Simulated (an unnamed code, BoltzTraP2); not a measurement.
**Band extrema and thermoelectric coefficients of ZnS**

Wanted: the gap, valleys, effective masses and constant-relaxation-time transport of ZnS.

Program: the unnamed code. Level of theory: DFT PBEsol, scalar-relativistic, plane waves, PAW. Results are calculated unless marked as measured.

**Measured values to reproduce.**

“Electronic, vibrational, and thermodynamic properties of ZnS (zincblende and rocksalt structure)” (2009, arxiv:0911.5022) quotes from earlier work for ZnS, zincblende (literature value, sample not described, 19 K): band gap (direct gap E0 at Gamma) 3.85 eV [literature value at 19 K; includes electron-phonon renormalization, which the paper puts …].

Most raw output is cut from this account.

The database entry behind the starting cell differs from later determinations by our own check (about 0.1 % short), so it need not match the best structure at ambient conditions.

## (1) The starting structure

Symmetry: F-43m, No. 216, cubic system. Conventional cell: a = 5.404 Å, b = 5.404 Å, c = 5.404 Å, α = 90.00°, β = 90.00°, γ = 90.00°. Nearest to Zn lie 4 S at 2.34 Å. Nearest to S lie 4 Zn at 2.34 Å. Farther neighbours and most contacts between anions are not listed.

## (2) A first look on a coarse mesh

A cheap first run: it tells metal from semiconductor and sets the mesh and the occupations of what follows.

Input file input.yaml:

```yaml
crystal:
  lattice:
    - [0.0, 2.702, 2.702]
    - [2.702, 0.0, 2.702]
    - [2.702, 2.702, 0.0]
  atoms:
    - { symbol: Zn, position: [0.75, 0.75, 0.75] }
    - { symbol: S, position: [0.0, 0.0, 0.0] }
kpoints:
  mp_grid: { grid: [6, 6, 6] }
hamiltonian:
  xc: pbesol
scf:
  occupations: { method: gaussian, width: 0.05 }
output:
  forces: true
  stress: true
  eigenvalues: true
```

Started as:

```
$ dft run input.yaml --threads 4 --pin off --max-ram 9216MiB --backend cpu --events-out ev --progress --plain --runs-dir out
```

The job ended after 0.48 s (4 threads of Intel Xeon Platinum 8375C at 2.90GHz (Ice Lake), shared host; peak memory 0.35 GiB; 1.2 s of CPU time).

Numbers from this step:

```
free energy                         : -4167.4304 eV
pressure                            : -1.951 GPa
energy per atom                     : -2083.7152 eV
volume per atom                     : 19.73 Å³
VBM k                               : 0, 0, 0
CBM k                               : 0, 0, 0
gap on the ground-state mesh        : 1.971 eV
direct gap on the ground-state mesh : 1.971 eV
```

The cell starts stretched (-2.0 GPa), and the mesh shows a gap of 1.97 eV.

## (3) Run at the given cell

The cell keeps its given size, so that the results do not carry the functional's error in volume. Symmetry or small forces leave the ions in place.

input.yaml, the sections that differ from step 2:

```yaml
kpoints:
  mp_grid: { grid: [10, 10, 10] }
scf:
  occupations: { method: gaussian, width: 0.02 }
output:
  forces: true
  stress: true
  eigenvalues: true
  populations: true
# crystal, hamiltonian: as in step 2
```

It took 0.93 s on 4 threads; peak memory 0.39 GiB.

This step gave:

| Quantity | Value |
| --- | --- |
| free energy | -4167.4340 eV |
| pressure | -1.973 GPa |
| energy per atom | -2083.7170 eV |
| gap on the ground-state mesh | 1.972 eV |
| direct gap on the ground-state mesh | 1.972 eV |

The value for the gap on the ground-state mesh stays at 1.97 eV, as in step 2 (changed since: k-mesh 10×10×10 and smearing width 0.02 eV).

## (4) Bands over the whole zone

A mesh of 22×22×22 points at fixed density shows where the extrema lie and feeds the interpolation.

input.yaml, the sections that differ from step 3:

```yaml
kpoints:
  mp_grid: { grid: [10, 10, 10] }
  band_path:
    path:
      - [[0.0, 0.0, 0.0], [-0.5, -0.5, 0.0], [-0.375, -0.375, 0.25]]
      - [[-0.375, 0.0, 0.375], [0.0, 0.0, 0.0], [0.0, 0.0, 0.5], [-0.5, -0.25, 0.25], [-0.5, -0.5, 0.0]]
    npoints: 8
scf:
  occupations: { method: gaussian, width: 0.01 }
  n_extra_bands: 8
output:
  eigenvalues: true
  boltztrap: { nscf_kmesh: [22, 22, 22] }
checkpoint:
  read: start.run
  write: ck
  compress: false
  write_wavefunctions: false
  write_every: 100000
# crystal, hamiltonian: as in step 3
```

Wall time 3.2 s (4 threads); peak memory 0.41 GiB; 12 s of CPU time.

Electronic bands along the path, in eV, zero at the Fermi level of the run; v1 is the highest filled band, c1 the lowest empty one:

```
    point     v3     v2     v1    c1    c2    c3     c4
        Γ  -0.99  -0.99  -0.99  0.99  5.29  5.29   5.29
  halfway  -3.59  -2.24  -2.24  3.34  3.50  7.43   7.43
        X  -5.59  -3.23  -3.23  2.25  2.97  9.82  10.85
  halfway  -5.60  -3.62  -3.12  2.57  3.50  9.15   9.94
        U  -5.66  -4.15  -2.81  3.00  4.88  8.22   8.66
jump to K  -5.66  -4.15  -2.81  3.00  4.88  8.22   8.66
  halfway  -4.12  -2.72  -1.48  3.40  5.30  5.92   6.21
        Γ  -0.99  -0.99  -0.99  0.99  5.29  5.29   5.29
  halfway  -3.86  -1.46  -1.46  2.37  5.81  5.91   5.91
        L  -6.35  -1.86  -1.86  2.20  5.81  5.81   7.70
  halfway  -5.93  -3.37  -2.47  3.78  4.82  6.73   7.90
        W  -5.62  -3.79  -3.74  4.57  4.99  6.74   7.05
  halfway  -5.61  -3.52  -3.50  3.13  3.77  8.53   8.79
        X  -5.59  -3.23  -3.23  2.25  2.97  9.82  10.85
```

On this path the gap is direct, 1.97 eV, with the valence top at Γ and the conduction bottom at Γ.

## (5) Curvature at the band edges

Central differences along 13 directions give the curvature at each extremum. Two step lengths are used, which the caption names.

input.yaml, the sections that differ from step 4:

```yaml
kpoints:
  mp_grid: { grid: [10, 10, 10] }
output:
  eigenvalues: true
  eigenstates:
    kpoints:
      - [0.0, 0.0, 0.0]
      - [0.0, 0.003440293, 0.003440293]
      - [0.003440293, 0.0, 0.003440293]
      - [0.003440293, 0.003440293, 0.0]
      - [0.002432655, 0.002432655, 0.004865309]
      - [-0.002432655, 0.002432655, 0.0]
      - [0.002432655, 0.004865309, 0.002432655]
      - [-0.002432655, 0.0, 0.002432655]
      [... 98 more points cut here ...]
# crystal, hamiltonian, scf, checkpoint: as in step 4
```

Run time: 1.6 s. Hardware: 4 threads; peak memory 0.38 GiB; 5.3 s of CPU time.

Numbers from this step:

```yaml
gap: 1.972 eV
least_direct_gap_at_the_extrema: 1.972 eV
```

Principal masses from central differences at 0.008 and 0.03 1/Å; none where several bands meet, where no mass tensor could be fitted or where the gap at the point is too small for a parabola. Band extrema:

```
      band  point  k1  k2  k3  valleys in the zone  degeneracy  E - E_VBM (eV)  direct gap there (eV)  m1 (m_e)  m2 (m_e)  m3 (m_e)  DOS mass of one valley (m_e)  conductivity mass (m_e)  non-parabolicity (1/eV)
conduction      Γ   0   0   0                    1           1           1.972                  1.972     0.162     0.162     0.162                         0.162                    0.162                        -
   valence      Γ   0   0   0                    1           3               0                  1.972         -         -         -                             -                        -                        -
```

Cartesian directions of the cell. Directional masses, by row:

```
      band  point  branch from the edge  offset from the edge (eV)  m along 100 (m_e)  m along 010 (m_e)  m along 001 (m_e)  m along 110 (m_e)  m along 101 (m_e)  m along 011 (m_e)  m along 111 (m_e)
conduction      Γ                     1                          0              0.161              0.161              0.161              0.162              0.162              0.162              0.162
   valence      Γ                     1                          0              0.685              0.685              0.685               3.52               3.52               3.52               1.48
   valence      Γ                     2                          0              0.685              0.685              0.685              0.684              0.684              0.684               1.48
   valence      Γ                     3                          0              0.175              0.175              0.175              0.145              0.145              0.145              0.137
```

The band alignment (eV, zero at the valence-band maximum):

```
              energy (eV)
conduction Γ         1.97
   valence Γ         0.00
   valence Γ         0.00
   valence Γ         0.00
```

The refined gap is 1.972 eV, within a few meV of the value on the ground-state mesh. The valence top is threefold here, which spin–orbit coupling would split.

(Continued in part 2 of 3.)

[Launcher and loader lines and one remark on files are left out of these logs.]

[Logs are printed without paths, hosts, clocks, repeated set-up lines and the standing remarks that a program may print on its own settings, such as how far it seeks lower states.]

[Hosts, paths, dates, database ids (printed as entryN), source tags and the programs' standing remarks are cut or masked in the printed files.]
